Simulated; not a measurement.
# Mg2Ge (Fm-3m) under biaxial strain in the (001) plane

Aim: how do the optical modes of Mg2Ge (Fm-3m) shift and split under this strain?

Method: DFT PBEsol, scalar-relativistic, plane waves, PAW; PAW set soft_1.

This is a report of a sequence of runs, with most program output left out.

The database entry behind the starting cell differs from later determinations by our own check (0.1 to 0.3 % short, probably kX units), so it need not match the best structure at ambient conditions.

## Step 1: Starting point

It takes space group Fm-3m (No. 225, cubic). Conventional cell: a = 6.378 Å, b = 6.378 Å, c = 6.378 Å, α = 90.00°, β = 90.00°, γ = 90.00°. Mg has 4 Ge at 2.76 Å nearest. Nearest to Ge lie 8 Mg at 2.76 Å. Farther neighbours are not listed.

## Step 2: Relaxation

Harmonic phonons are second derivatives at a point where the forces vanish, and they are wanted at zero stress, so atoms and cell are relaxed first.

Input file input.yaml:

```yaml
crystal:
  lattice:
    - [0.0, 3.189, 3.189]
    - [3.189, 0.0, 3.189]
    - [3.189, 3.189, 0.0]
  atoms:
    - { symbol: Mg, position: [0.25, 0.25, 0.25] }
    - { symbol: Mg, position: [0.75, 0.75, 0.75] }
    - { symbol: Ge, position: [0.0, 0.0, 0.0] }
kpoints:
  mp_grid: { grid: [10, 10, 10] }
hamiltonian:
  xc: pbesol
  pseudopotentials: { kind: paw, paw: { folder: soft_1 }, xc_functional: pbe }
scf:
  occupations: { method: gaussian, width: 0.01 }
output:
  forces: true
  stress: true
  eigenvalues: true
relax:
  adjacent_minimum: "off"
  f_tol: 0.005
  max_steps: 80
  cell: { stress_tol: 0.05 }
```

On the command line:

```sh
dft run input.yaml --threads 4 --pin off --max-ram 10240MiB --backend cpu --events-out ev --progress --plain --runs-dir out
```

The job ended after 2.3 s (4 threads of AMD EPYC 9R14 (Zen 4), shared host; peak memory 0.5 GiB; 7.7 s of CPU time).

The steps of the relaxation:

```
step  energy less that of the first step (eV)  largest force component (eV/Å)  pressure (GPa)  volume (Å³)
   1                                   0.0000                          0.0000           -0.34        64.86
   2                                  -0.0005                          0.0000            0.07        64.34
   3                                  -0.0005                          0.0000            0.00        64.43
  4*                                  -0.0005                          0.0000            0.00        64.43
```

Relaxation steps marked * repeat the geometry before them on a plane-wave basis chosen anew for their cell, so energy and pressure can jump there.

Forces are held to the 48 operations that the run works with; a distortion that breaks them can't arise in this run.

```
conventional cell, symmetrised  before  after  change
                         a (Å)   6.378  6.364  -0.2 %
                         b (Å)   6.378  6.364  -0.2 %
                         c (Å)   6.378  6.364  -0.2 %
              volume (Å³/atom)   21.62  21.48  -0.7 %
```

Final coordinates:

```cif
data_structure
_symmetry_space_group_name_H-M 'P 1'
_symmetry_Int_Tables_number 1
_cell_length_a 4.5000
_cell_length_b 4.5000
_cell_length_c 4.5000
_cell_angle_alpha 60.000
_cell_angle_beta 60.000
_cell_angle_gamma 60.000
_cell_volume 64.43
loop_
_atom_site_label
_atom_site_type_symbol
_atom_site_fract_x
_atom_site_fract_y
_atom_site_fract_z
_atom_site_occupancy
Mg1 Mg 0.25000 0.25000 0.25000 1
Mg2 Mg 0.75000 0.75000 0.75000 1
Ge3 Ge 0.00000 0.00000 0.00000 1
```

Numbers from this step:

```yaml
pressure: -4.67e-4 GPa
gap_on_the_k_mesh: 0.08199 eV
volume_per_atom: 21.48 Å³
```

In this step the volume went from 21.62 to 21.48 Å³/atom.

## Step 3: Tight relaxation

Phonons need small forces and stress, so the relaxation is finished with tight tolerances on 12×12×12 k points.

input.yaml, the sections that differ from step 2:

```yaml
crystal:
  lattice:
    - [0.0, 3.1819484353, 3.1819484353]
    - [3.1819484353, 0.0, 3.1819484353]
    - [3.1819484353, 3.1819484353, 0.0]
  atoms:
    - { symbol: Mg, position: [0.25, 0.25, 0.25] }
    - { symbol: Mg, position: [0.75, 0.75, 0.75] }
    - { symbol: Ge, position: [0.0, 0.0, 0.0] }
kpoints:
  mp_grid: { grid: [12, 12, 12] }
relax:
  adjacent_minimum: "off"
  f_tol: 0.001
  max_steps: 60
  cell: { stress_tol: 0.01 }
# hamiltonian, scf, output: as in step 2
```

Run time: 2 s. Hardware: 4 threads; peak memory 0.52 GiB.

Little changed from the start: no atom moved by 0.005 Å and no cell edge by 0.1 %.

Numbers from this step:

```yaml
pressure: 0.005096 GPa
gap_on_the_k_mesh: 0.08256 eV
```

The forces vanish by symmetry and the pressure is 0.005 GPa, within the tolerances set. The cell now holds 21.48 Å³/atom.

## Step 4: Zone-centre response at rest

The force constants come from the linear response of the density to a displacement.

The modes at rest are the reference of the series.

Edit input.yaml of step 3 so:

```diff
@@ -17,9 +17,4 @@
 output:
-  forces: true
-  stress: true
   eigenvalues: true
-relax:
-  adjacent_minimum: "off"
-  f_tol: 0.001
-  max_steps: 60
-  cell: { stress_tol: 0.01 }
+phonons:
+  method: dfpt
```

Elapsed: 9.7 s, on 4 threads; peak memory 0.97 GiB.

This step gave:

| Property | Result |
| --- | --- |
| sum-rule residual before enforcement | 2.30e-5 eV/Å² |
| point group | m-3m |
| highest optical mode at the zone centre (no LO-TO term) | 255.4 cm⁻¹ |
| lowest optical zone-centre mode | 215.8 cm⁻¹ |

Without the LO-TO term. Patterns of degenerate modes are one choice out of their space. The modes at Γ (shares of kinetic energy by element, %):

```csv
mode,frequency (cm⁻¹),symmetry,Mg %,Ge %
1,0.0,acoustic,40,60
2,0.0,acoustic,40,60
3,0.0,acoustic,40,60
4,215.8,T1u,60,40
5,215.8,T1u,60,40
6,215.8,T1u,60,40
7,255.4,T2g,100,0
8,255.4,T2g,100,0
9,255.4,T2g,100,0
```

Displacements in mode 6 (215.8 cm⁻¹), the largest set to 1:
```
Mg1  0.00 -1.00 -0.23
Mg2  0.00 -1.00 -0.23
Ge3  0.00  0.67  0.15
```

Displacements in mode 9 (255.4 cm⁻¹), the largest set to 1:
```
Mg1 -0.33 -0.65  1.00
Mg2  0.33  0.65 -1.00
Ge3  0.00  0.00  0.00
```

Before it was imposed, the acoustic sum rule was missed by 2.3e-5 eV/Å². Small misses are needed for a sound result but don't prove that mesh and cutoff are converged. The lowest optical mode is real, 216 cm⁻¹.

## Step 5: Relaxation of a member: biaxial strain of +4 % in the (001) plane

The cell takes a biaxial strain of +4 % in the (001) plane. The strained lengths are held, while the rest of the cell and the atoms relax.

input.yaml, the sections that differ from step 4:

```yaml
crystal:
  lattice:
    - [0.0, 3.3092263729, 3.1463705814]
    - [3.3092263729, 0.0, 3.1463705814]
    - [3.3092263729, 3.3092263729, 0.0]
  atoms:
    - { symbol: Mg, position: [0.25, 0.25, 0.25] }
    - { symbol: Mg, position: [0.75, 0.75, 0.75] }
    - { symbol: Ge, position: [0.0, 0.0, 0.0] }
  conventional_axes: [[-1, 1, 1], [1, -1, 1], [1, 1, -1]]
output:
  forces: true
  stress: true
  eigenvalues: true
relax:
  adjacent_minimum: "off"
  f_tol: 0.001
  max_steps: 60
  cell: { stress_tol: 0.01, fix: [a, b, gamma] }
# kpoints, hamiltonian, scf: as in step 4
# phonons: removed
```

Run time: 6.5 s. Hardware: 4 threads; peak memory 0.61 GiB.

Relaxation path:

```csv
step,energy less that of the first step (eV),largest force component (eV/Å),pressure (GPa),volume (Å³)
1,0.0000,0.0000,-3.03,68.91
2,-0.0002,0.0000,-2.86,68.63
3,-0.0003,0.0000,-2.89,68.68
4*,-0.0002,0.0000,-2.89,68.68
```

Relaxation steps marked * repeat the geometry before them on a plane-wave basis chosen anew for their cell, so energy and pressure can jump there.

Forces are held to the 16 operations that the run works with; a distortion that breaks them can't arise in this run.

```csv
"conventional cell, symmetrised",before,after,change
a (Å),4.680,4.680,+0.0 %
b (Å),4.680,4.680,+0.0 %
c (Å),6.293,6.271,-0.3 %
volume (Å³/atom),22.97,22.89,-0.3 %
```

Final coordinates:

```xyz
3
Lattice="0.0000 3.3092 3.1357 3.3092 0.0000 3.1357 3.3092 3.3092 0.0000" Properties=species:S:1:pos:R:3 pbc="T T T"
Mg    1.6546    1.6546    1.5679
Mg    4.9638    4.9638    4.7036
Ge    0.0000    0.0000    0.0000
```

This step gave:

```yaml
pressure: -2.889 GPa
volume_per_atom: 22.89 Å³
gap_on_the_k_mesh: 0 eV
```

The forces vanish by symmetry.

## Step 6: Modes of this member: biaxial strain of +4 % in the (001) plane

The zone-centre modes follow for biaxial strain of +4 % in the (001) plane.

input.yaml, the sections that differ from step 5:

```yaml
crystal:
  lattice:
    - [0.0, 3.3092263729, 3.135727775]
    - [3.3092263729, 0.0, 3.135727775]
    - [3.3092263729, 3.3092263729, 0.0]
  atoms:
    - { symbol: Mg, position: [0.25, 0.25, 0.25] }
    - { symbol: Mg, position: [0.75, 0.75, 0.75] }
    - { symbol: Ge, position: [0.0, 0.0, 0.0] }
output:
  eigenvalues: true
phonons:
  method: dfpt
# kpoints, hamiltonian, scf: as in step 5
# relax: removed
```

Run time: 30 s. Hardware: 4 threads; peak memory 1.4 GiB.

This step gave:

* sum-rule residual before enforcement: 9.46e-6 eV/Å²
* point group: 4/mmm
* highest optical mode at the zone centre (no LO-TO term): 264.4 cm⁻¹
* lowest optical zone-centre mode: 189.9 cm⁻¹

Without the LO-TO term. Patterns of degenerate modes are one choice out of their space. The modes at Γ (shares of kinetic energy by element, %):

| mode | frequency (cm⁻¹) | symmetry | Mg % | Ge % |
| --- | --- | --- | --- | --- |
| 1 | 0.0 | acoustic | 40 | 60 |
| 2 | 0.0 | acoustic | 40 | 60 |
| 3 | 0.0 | acoustic | 40 | 60 |
| 4 | 189.9 | Eu | 60 | 40 |
| 5 | 189.9 | Eu | 60 | 40 |
| 6 | 190.7 | A2u | 60 | 40 |
| 7 | 217.5 | Eg | 100 | 0 |
| 8 | 217.5 | Eg | 100 | 0 |
| 9 | 264.4 | B1g | 100 | 0 |

Displacements in mode 4 (189.9 cm⁻¹), the largest set to 1:
```
Mg1  0.09 -1.00  0.00
Mg2  0.09 -1.00  0.00
Ge3 -0.06  0.67  0.00
```

Displacements in mode 9 (264.4 cm⁻¹), the largest set to 1:
```
Mg1  0.00  0.00  1.00
Mg2  0.00  0.00 -1.00
Ge3  0.00  0.00  0.00
```

The lowest optical mode is real, 190 cm⁻¹, and the highest lies at 264.4 cm⁻¹.

Between step 4 and this run (strain 4 %) the value for the highest optical mode at the zone centre (no LO-TO term) moves from 255 cm⁻¹ to 264 cm⁻¹ (+4 %).

## Step 7: Relaxation of a member: biaxial strain of -4 % in the (001) plane

The cell takes a biaxial strain of -4 % in the (001) plane. The strained lengths are held, while the rest of the cell and the atoms relax.

input.yaml, the sections that differ from step 6:

```yaml
crystal:
  lattice:
    - [0.0, 3.0546704977, 3.2226519108]
    - [3.0546704977, 0.0, 3.2226519108]
    - [3.0546704977, 3.0546704977, 0.0]
  atoms:
    - { symbol: Mg, position: [0.25, 0.25, 0.25] }
    - { symbol: Mg, position: [0.75, 0.75, 0.75] }
    - { symbol: Ge, position: [0.0, 0.0, 0.0] }
  conventional_axes: [[-1, 1, 1], [1, -1, 1], [1, 1, -1]]
output:
  forces: true
  stress: true
  eigenvalues: true
relax:
  adjacent_minimum: "off"
  f_tol: 0.001
  max_steps: 60
  cell: { stress_tol: 0.01, fix: [a, b, gamma] }
# kpoints, hamiltonian, scf: as in step 6
# phonons: removed
```

Run time: 6.1 s. Hardware: 4 threads; peak memory 0.59 GiB; 22 s of CPU time.

Step by step:

```csv
step,energy less that of the first step (eV),largest force component (eV/Å),pressure (GPa),volume (Å³)
1,0.0000,0.0000,4.21,60.14
2,-0.0004,0.0000,3.81,60.50
3,-0.0005,0.0000,3.91,60.41
4*,-0.0005,0.0000,3.91,60.41
```

Relaxation steps marked * repeat the geometry before them on a plane-wave basis chosen anew for their cell, so energy and pressure can jump there.

The run keeps the 16 symmetry operations that it works with, so distortions that break them were not tested.

```csv
"conventional cell, symmetrised",before,after,change
a (Å),4.320,4.320,-0.0 %
b (Å),4.320,4.320,-0.0 %
c (Å),6.445,6.474,+0.4 %
volume (Å³/atom),20.05,20.14,+0.4 %
```

The relaxed structure:

```
Mg Ge
1.0
     0.00000    3.05467    3.23715
     3.05467    0.00000    3.23715
     3.05467    3.05467    0.00000
Mg Ge
2 1
Direct
  0.25000 0.25000 0.25000
  0.75000 0.75000 0.75000
  0.00000 0.00000 0.00000
```

This step gave:

* pressure: 3.906 GPa
* volume per atom: 20.14 Å³

The forces vanish by symmetry.

The cell grew by 0.4 % in volume.

## Step 8: Modes of this member: biaxial strain of -4 % in the (001) plane

The zone-centre modes follow for biaxial strain of -4 % in the (001) plane.

input.yaml, the sections that differ from step 7:

```yaml
crystal:
  lattice:
    - [0.0, 3.0546704977, 3.2371476404]
    - [3.0546704977, 0.0, 3.2371476404]
    - [3.0546704977, 3.0546704977, 0.0]
  atoms:
    - { symbol: Mg, position: [0.25, 0.25, 0.25] }
    - { symbol: Mg, position: [0.75, 0.75, 0.75] }
    - { symbol: Ge, position: [0.0, 0.0, 0.0] }
output:
  eigenvalues: true
phonons:
  method: dfpt
# kpoints, hamiltonian, scf: as in step 7
# relax: removed
```

Elapsed: 28 s, on 4 threads; peak memory 1.3 GiB.

Numbers from this step:

- sum-rule residual before enforcement: 3.12e-5 eV/Å²
- highest optical mode at the zone centre (no LO-TO term): 293.7 cm⁻¹
- lowest optical zone-centre mode: 231 cm⁻¹

Without the LO-TO term. Patterns of degenerate modes are one choice out of their space. Modes at Γ, with each element's share of the kinetic energy:

| mode | frequency (cm⁻¹) | symmetry | Mg % | Ge % |
| --- | --- | --- | --- | --- |
| 1 | 0.0 | acoustic | 40 | 60 |
| 2 | 0.0 | acoustic | 40 | 60 |
| 3 | 0.0 | acoustic | 40 | 60 |
| 4 | 231.0 | B1g | 100 | 0 |
| 5 | 237.9 | Eu | 60 | 40 |
| 6 | 237.9 | Eu | 60 | 40 |
| 7 | 243.0 | A2u | 60 | 40 |
| 8 | 293.7 | Eg | 100 | 0 |
| 9 | 293.7 | Eg | 100 | 0 |

The lowest optical mode is real, 231 cm⁻¹, and the highest lies at 293.7 cm⁻¹.

Between step 4 and this run (strain -4 %) the value for the highest optical mode at the zone centre (no LO-TO term) moves from 255 cm⁻¹ to 294 cm⁻¹ (+15 %).

## Step 9: All members side by side

The members are set side by side, also those not shown above.

Stress is positive in compression; energies are extrapolated to zero smearing, and E0 is that at rest; the edges not held and the atoms are relaxed in each cell; all runs use 12×12×12 k points and Gaussian smearing of 0.01 eV. State of the crystal along the series:

```csv
strain (%),in-plane stress (GPa),free strain along [001] (%),E - E0 (meV/atom),gap on mesh (eV)
-4,5.86,1.735,29.45,0
-3,4.231,1.279,16.22,0
-2,2.713,0.8408,7.075,0
-1,1.317,0.4102,1.743,0.02654
0,0.005096,0,0,0.08256
1,-1.213,-0.3836,1.65,0.01934
2,-2.334,-0.7659,6.467,0
3,-3.375,-1.118,14.26,0
4,-4.334,-1.453,24.84,0
```

Optical modes are counted from below at rest and tracked from member to member by their patterns, and modes that stay within 0.3 cm⁻¹ of each other stand once; labels, where given, are those at rest, then, where named, those of the strained cell; the edges not held and the atoms are relaxed in each cell; all runs use 12×12×12 k points and Gaussian smearing of 0.01 eV. Optical modes along the series:

```csv
strain (%),optical mode 1 T1u to A2u single part (cm⁻¹),optical mode 2 T1u to Eu pair part (cm⁻¹),optical mode 3 T2g to Eg pair part (cm⁻¹),optical mode 4 T2g single part (cm⁻¹)
-4,243,237.9,293.7,231
-3,236.1,232.8,283.7,238.1
-2,229.2,227.4,273.7,245.4
-1,222.4,221.7,264.9,251.7
0,215.8,215.8,255.4,255.4
1,209.3,209.6,245.8,258.1
2,203,203.4,235.8,260.6
3,196.8,196.8,226.7,262.9
4,190.7,189.9,217.5,264.4
```

Value and slope at zero strain of a cubic (a lower polynomial where under five rows exist) through the rows within 2 % of rest. Slopes at rest:

| mode | frequency (cm⁻¹) | shift per percent of strain (cm⁻¹) | shift per GPa of compressive stress (cm⁻¹) |
| --- | --- | --- | --- |
| optical mode 1 T1u to A2u single part | 215.8 | -6.55 | 5.17 |
| optical mode 2 T1u to Eu pair part | 215.8 | -6.03 | 4.77 |
| optical mode 3 T2g to Eg pair part | 255.5 | -9.54 | 7.54 |
| optical mode 4 T2g single part | 255.5 | 3.05 | -2.41 |

## Step 10: Results

```
members                                                          : 9
highest optical mode at the zone centre (no LO-TO term), at rest : 255.4 cm⁻¹
biaxial modulus in the (001) plane                               : 127 GPa
optical mode 1 T1u to A2u single part, shift per percent         : -6.55 cm⁻¹
optical mode 2 T1u to Eu pair part, shift per percent            : -6.03 cm⁻¹
optical mode 3 T2g to Eg pair part, shift per percent            : -9.54 cm⁻¹
optical mode 4 T2g single part, shift per percent                : 3.05 cm⁻¹
```

In words: The stress changes by 1.27 GPa for each percent, a biaxial modulus of 127 GPa in the (001) plane. For each percent the free edge responds with -0.40 %. The strain lowers the symmetry: the level at 255.4 cm⁻¹ splits, into 293.7 and 231.0 cm⁻¹ at -4 %. Within 2 % of rest optical mode 4 T2g single part bends away from a straight line, so a single slope holds only near rest. The fastest shift in the table of slopes is -9.5 cm⁻¹ for each percent (optical mode 3 T2g to Eg pair part), or 7.5 cm⁻¹ for each GPa of compressive stress. For small strain, the measured shift of a line that Raman or infrared light can see, divided by its slope, estimates the stress, if the state of stress is of this kind. These are harmonic frequencies at zero temperature: anharmonic shifts, linewidths and thermal expansion are left out. With no gap, or one that is small against the smearing, the frequencies hang on the k mesh and the smearing, most of all near Kohn anomalies. The PAW files were made for PBE; the program adapts parts of them to the functional of the run, but their partial waves stay those of PBE, an approximation that was not tested in this session. Only the zone centre was solved, so an instability at another wavevector cannot show here.

[Logs are printed without paths, hosts, clocks, repeated set-up lines and the standing remarks that a program may print on its own settings, such as how far it seeks lower states.]

[Hosts, paths, dates, database ids (printed as entryN), source tags and the programs' standing remarks are cut or masked in the printed files.]
